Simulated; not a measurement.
# Sn_Mg in MgF2 (P4_2/mnm), charge −1, part 2 of 2

How does the lattice of MgF2 (P4_2/mnm) respond to Sn_Mg at charge −1, and which states lie at the filling edge? The model is a cell of 72 host atoms with 1 Mg taken out and 1 Sn put in.

Plane-wave PAW DFT, PBEsol; relaxation and single points of a defect supercell at fixed charge in a uniform background.

So far: Starting point; Geometry, PBEsol.

## 3. Single point on the relaxed structure

Level of this step: plane-wave PAW DFT, PBEsol; single point of a charged defect supercell on the structure relaxed with PBEsol; PAW set soft_1.

Defect states can disperse in a cell of this size, so the energy is taken again at a 2×2×2 shifted mesh, on the relaxed structure. This run also reports how far each state near the gap is spread, and the spin density at the nuclei.

The sampling is now a 2×2×2 shifted mesh.

qm1_M1.point/input.yaml reads:

```yaml
crystal:
  checkpoint: "../qm1_M1.relax.run"
  host: checkpoint
total_charge: -1
basis:
  ecutwfc: 420
  xc_grid: 2
hamiltonian:
  xc: pbesol
  pseudopotentials: { kind: paw, paw: { folder: soft_1 }, xc_functional: pbe }
kpoints:
  mp_grid: { grid: [2, 2, 2], shift: [0.5, 0.5, 0.5] }
magnetization:
  spin_polarized: true
  initial_magnetization: 1
  spin_locking: { lock_magnetization: hard }
scf:
  occupations: { method: fermi_dirac, width: 0.01 }
  max_iter: 80
output:
  forces: true
  eigenvalues: true
  charged_corrections:
    epsilon: [2.03, 2.03, 2.06]
    static_epsilon: [5.73, 5.73, 4.84]
    defect_position: [0.5, 0.5, 0.666667]
  eigenstates: { localisation: true }
  populations: true
  efg: {}
checkpoint:
  read: "../qm1_M1.relax.run"
  write: "../qm1_M1.point.run"
  compress: false
  write_wavefunctions: false
  write_every: 100000
```

Command:

```sh
$ dft run input.yaml --threads 8 --pin off --max-ram 15073MiB --backend cpu --events-out ev --progress --plain --runs-dir out
```

Numbers of over 12 decimals in the logs are rounded to 6 here.

The program printed:

```text
[...]
crystal.checkpoint: the structure is that of <dir>, a `relax` run, at its step 11: its result, under pbesol at a charge of -1 e; 72 atoms read, 0 with a starting moment; crystal.structure_sha256 for this input is
Sn: output.efg is read without spin–orbit coupling, which moves field gradients at and beside such atoms by some per cent and up to a factor of two; PAW files take it under magnetization.noncollinear and magnetization.spin_orbit
[...]
Crystal: 72 atoms, lattice volume = 791.292 Å³
Basis set: ecut = 420 eV, 15483 PW (Γ), exchange–correlation on 128×128×128 points (8 copies of the dense FFT grid, shifted against one another)
Bands: 363, of which v1, the nominal top of the filled ones, is band 291 counted from 1 (290 counted from 0)
Symmetry: 1 space group operations
[...]
k-points: 4 of 8 (time reversal used)
[...]
Stability of the state it starts from, as read at its close in the collinear treatment: not read negative (Ritz values of 1 − χ₀K, real part plus size of imaginary part, from 1.1 to 1.3, by its mixing steps under no symmetry); [...]
Starting moments: Σ|m| = 1 μB on 72 of 72 sites; this step starts from the density that it was given
[...]
iter 1 solved again at ethr=9.52e-8 eV; its pass at ethr=3.10e-3 eV (dr2=5.53e-4 eV) is discarded
[...]
SCF iter   6: F=-88453.652778 eV  HF=-88453.652778 eV  |F-HF|=1.01e-8  |Δ(HF+E_count)|=   5.82e-8  Δρ=1.02e-6 (↑1.02e-6 ↓9.48e-7)  dr2=1.87e-8  dr2_m=3.00e-10  M=1.000 μB ∫|m|=1.028 μB  ethr=1.54e-11  ⟨swp⟩=4.1  Hψ=8240  notcnv=0
SCF 1 converged in 6 iterations: F = -88453.652778 eV  dr2 = 1.87e-8
[...]
SCF converged after 6 iterations
[...]
Magnetization: 1.0000 μB (291.0000 up, 290.0000 down)
Absolute magnetization: 1.0344 μB (∫|ρ↑−ρ↓|, with the PAW one-centre terms)
[...]
Per-site moments (μB) at R_I (Å): [(0.00014302, 0.806982), (0.000132833, 0.813106), (0.000655722, 0.806982), [... 69 left out ...]
Free energy (F): -88453.652778 eV
[...]
Internal energy: -88453.652778 eV  (E = F + TS)
E sigma→0 (E₀):  -88453.652778 eV
Fermi energy:    9.476087 (↑ 9.576315, ↓ 7.623436) eV
[...]
--- Forces (eV/Å), atoms counted from 1 ---
  atom   1  Mg     0.00040826     0.00125062    -0.00364869
  atom   2  Mg     0.00074437    -0.00086620     0.00031020
  [... 12 atoms left out ...]
  atom  15  F     -0.00379328     0.01840775    -0.00965636
  [... 12 atoms left out ...]
  atom  28  F     -0.00328631    -0.01372427    -0.00690835
  [... 4 atoms left out ...]
  atom  33  F     -0.00041453     0.00184054    -0.00101370
  atom  34  F      0.00811213    -0.00731869     0.01013257
  [... 13 atoms left out ...]
  atom  48  F     -0.00825401     0.00795391    -0.01019681
  [... 5 atoms left out ...]
  atom  54  F      0.00340782     0.01319023     0.00913976
  [... 1 atom left out ...]
  atom  56  Mg    -0.00195270     0.00178613    -0.00183668
  [... 5 atoms left out ...]
  atom  62  Mg     0.00191631    -0.00300935     0.00001355
  [... 5 atoms left out ...]
  atom  68  Sn     0.00011578     0.00193194    -0.00334512
  [... 2 atoms left out ...]
  atom  71  F      0.00316200    -0.02025141     0.01060542
  [... 1 atom left out ...]
  max |Σ_I F_I| component: 1.32e-6 eV/Å
--- PAW observables at the nuclei: V_zz in 10²¹ V/m², potentials from the cell's mean, atoms counted from 1 ---
  [... 28 lines on atoms farther from the defect left out ...]
  atom  15  F  V_zz =    -4.668430   η = 0.3671   by run symmetry: allowed
            electrostatic potential = -736.207778 V   contact ρ = 3116.038475 e/Å³   contact ρ_s (e/Å³): all electrons +0.231253, valence +0.270578
  [... 24 lines on atoms farther from the defect left out ...]
  atom  28  F  V_zz =    +5.379229   η = 0.5110   by run symmetry: allowed
[...]
atom  33  F  V_zz =    -4.921940   η = 0.3350   by run symmetry: allowed
[...]
atom  34  F  V_zz =    +4.880585   η = 0.7584   by run symmetry: allowed
[...]
atom  48  F  V_zz =    +4.889748   η = 0.7568   by run symmetry: allowed
[...]
atom  54  F  V_zz =    +5.386649   η = 0.5102   by run symmetry: allowed
[...]
atom  56  Mg V_zz =    -1.300429   η = 0.8944   by run symmetry: allowed
[...]
atom  62  Mg V_zz =    -1.298275   η = 0.8962   by run symmetry: allowed
[...]
atom  68  Sn V_zz =   -53.157242   η = 0.0793   by run symmetry: allowed
[...]
atom  71  F  V_zz =    -4.668761   η = 0.3669   by run symmetry: allowed
[...]
F Makov-Payne    = n/a  (the rows are of the electrons' constant alone; dft place-levels tells what screens the charge)
[...]
--- Band table (eV; the first three rows and the last of 8) ---
[...]
[... further k-points left out ...]
--- Löwdin populations: 72 sites ---
  site symbol       q [e]    m [muB]
     0     Mg      8.3476     0.0009
     1     Mg      8.3469     0.0008
  [... 12 atoms left out ...]
    14      F      7.6948     0.0123
  [... 12 atoms left out ...]
    27      F      7.7273     0.0250
  [... 4 atoms left out ...]
    32      F      7.7745     0.0029
    33      F      7.7035     0.0095
  [... 13 atoms left out ...]
    47      F      7.7037     0.0096
  [... 5 atoms left out ...]
    53      F      7.7276     0.0251
  [... 1 atom left out ...]
    55     Mg      8.3520     0.0008
  [... 5 atoms left out ...]
    61     Mg      8.3520     0.0008
  [... 5 atoms left out ...]
    67     Sn     13.5327     0.7495
  [... 2 atoms left out ...]
    70      F      7.6951     0.0123
  [... 1 atom left out ...]
  spilling = 0.004283 (of n_electrons = 581.000000)
```

It took 70 s on 8 threads of Intel Xeon at 2.60GHz (Ice Lake), shared host; peak memory 9.2 GiB.

The column dr2 measures how far the density is from self-consistency, as an energy; F and HF (Harris–Foulkes) agree once it is small.

Under PBEsol at a 2×2×2 shifted mesh the largest force component on this structure is 0.02 eV/Å.

States next to the filling edge at the first k-point, on the run's own zero (eigenstates.tsv). The participation number counts the atoms that a state is spread over, of 72; bands count from 0.

| spin | band | energy (eV) | occupation | participation | largest share on | share |
| --- | --- | --- | --- | --- | --- | --- |
| down | 284 | 2.252 | 1.00 | 20.7 | F28 | 0.11 |
| down | 285 | 2.299 | 1.00 | 18.4 | F34 | 0.09 |
| down | 286 | 2.319 | 1.00 | 11.6 | F28 | 0.18 |
| down | 287 | 2.440 | 1.00 | 6.5 | F28 | 0.26 |
| down | 288 | 2.512 | 1.00 | 9.9 | F54 | 0.19 |
| down | 289 | 5.435 | 1.00 | 4.6 | Sn68 | 0.42 |
| down | 290 | 9.857 | 0.00 | 15.6 | Sn68 | 0.22 |
| down | 291 | 10.203 | 0.00 | 18.2 | Sn68 | 0.20 |
| down | 292 | 10.569 | 0.00 | 11.5 | Sn68 | 0.25 |
| down | 293 | 11.113 | 0.00 | 16.6 | Sn68 | 0.20 |
| down | 294 | 11.512 | 0.00 | 47.8 | F11 | 0.05 |
| up | 285 | 2.275 | 1.00 | 17.5 | F34 | 0.10 |
| up | 286 | 2.301 | 1.00 | 13.0 | F28 | 0.17 |
| up | 287 | 2.402 | 1.00 | 7.2 | F28 | 0.25 |
| up | 288 | 2.478 | 1.00 | 12.0 | F54 | 0.16 |
| up | 289 | 5.148 | 1.00 | 5.0 | Sn68 | 0.39 |
| up | 290 | 9.137 | 1.00 | 5.4 | Sn68 | 0.40 |
| up | 291 | 10.022 | 0.00 | 39.9 | Sn68 | 0.11 |
| up | 292 | 10.434 | 0.00 | 11.6 | Sn68 | 0.25 |
| up | 293 | 10.932 | 0.00 | 14.4 | Sn68 | 0.21 |
| up | 294 | 11.465 | 0.00 | 51.3 | Sn68 | 0.04 |
| up | 295 | 11.512 | 0.00 | 59.1 | Sn68 | 0.05 |

Under PBEsol at the first k-point of a 2×2×2 shifted mesh, the highest filled state is spin up, spread over 5 of 72 atoms, and the lowest empty one, 0.72 eV above it, is spin down, spread over 16 of 72 atoms.

Valence electrons by atom (Löwdin), nearest atoms first, with the excess over far atoms of the same element, which can also hold differences between inequivalent host sites (the log counts sites from 0):

| atom | distance from the centre (Å) | electrons | excess |
| --- | --- | --- | --- |
| Sn68 | 0.00 | 13.533 | - |
| F71 | 2.28 | 7.695 | -0.083 |
| F15 | 2.28 | 7.695 | -0.083 |
| F34 | 2.37 | 7.703 | -0.075 |
| F48 | 2.38 | 7.704 | -0.074 |
| F54 | 2.51 | 7.728 | -0.051 |
| F28 | 2.51 | 7.727 | -0.051 |
| Mg56 | 3.14 | 8.352 | 0.004 |

The largest moments in the atoms' spheres: Sn68 0.10, F54 0.03, F28 0.03, F71 0.01, F15 0.01, F48 0.01 μB.

Isotropic hyperfine couplings from the contact spin densities (Fermi contact term with core polarisation, no dipolar part), the largest:

| atom | isotope | distance from the centre (Å) | contact spin density (e/Å³) | A (MHz) |
| --- | --- | --- | --- | --- |
| Sn68 | 119Sn | 0.00 | -3.48 | 864.0 |
| F54 | 19F | 2.51 | 0.805 | 502.1 |
| F28 | 19F | 2.51 | 0.800 | 498.5 |
| F35 | 19F | 3.59 | 0.464 | 289.0 |
| F51 | 19F | 3.59 | 0.457 | 284.9 |
| F71 | 19F | 2.28 | 0.237 | 147.8 |
| F15 | 19F | 2.28 | 0.231 | 144.2 |
| F48 | 19F | 2.38 | 0.173 | 108.1 |
| F34 | 19F | 2.37 | 0.170 | 105.8 |
| F12 | 19F | 4.12 | 0.158 | 98.5 |

From the caveats of place-levels on the PBEsol run of this state at a 2×2×2 shifted mesh, each cut to its opening words:

- charge −1 (1 μB): a band-filling correction moves a carrier to the host's band edge, which changes its energy by -0.168 eV
- charge −1 (1 μB): its alignment with the host at atomic sites is doubtful: the mean over the far sites moves by +0.0517 eV from their farther parts to their nearer, more than [...]
- charge −1 (1 μB): its displacements don't fall off away from the defect: farther atoms stand 0.021 Å off the host's places

## 4. Outcome

| Quantity | Value |
| --- | --- |
| charge | −1 |
| total moment | 1.00 μB, locked in the input |
| energy gained in the first finished relaxation of this state as set up | 4.81 eV, from the randomly displaced start |
| largest displacement from the ideal sites | 0.61 Å |
| neighbours of Sn68 | F 2.28, F 2.28, F 2.37, F 2.38, F 2.51, F 2.51 Å |
| move of Sn68 off its site | 0.00 Å |
| highest filled state at the first k-point | spin up, spread over 5 of 72 atoms |
| lowest empty state at the first k-point | 0.72 eV above it, spin down, spread over 16 of 72 atoms |

In words: At charge −1 the cell relaxes by 4.81 eV from its start (a figure that depends in part on that start) in its first finished relaxation; after the last one (PBEsol) atoms stand up to 0.61 Å from the ideal sites; at the first k-point the highest filled state is spread over 5 of 72 atoms and the lowest empty one lies 0.72 eV above it. place-levels (PBEsol) holds charge −1 at 1 μB, and puts (0/−1) at 7.33 eV (with band filling) above the valence top, with a gap of 6.89 eV. The energy fell by 4.813 eV from the randomly displaced start; against the sites as typed, F28 ends farthest off, by 0.61 Å, once the mean shift is taken out. Against a neutral run at the same places, place-levels reads the difference in charge as narrow (1.51 Å where it is widest against the cell, wide from 1.61 Å); the carrier so read can be that of either run. Under PBEsol at a 2×2×2 shifted mesh, the place-levels run that reads this state adds a band-filling term of -0.17 eV, which it does where it finds carriers beyond a band edge of the host. Limits: PBEsol makes the gap too small and tends to spread out bound carriers; spin–orbit coupling, which can matter with heavy atoms, is left out.

[Logs are printed without paths, hosts, clocks, repeated set-up lines and the standing remarks that a program may print on its own settings, such as how far it seeks lower states.]

[Hosts, paths, dates, database ids (printed as entryN), source tags and the programs' standing remarks are cut or masked in the printed files.]

[A defect's name tells the site on which it was built; relaxed atoms can leave that site.]

[For some hosts the program warned that the k-mesh of the response run may be too coarse for force constants and the static dielectric constant; such warnings are not shown here.]
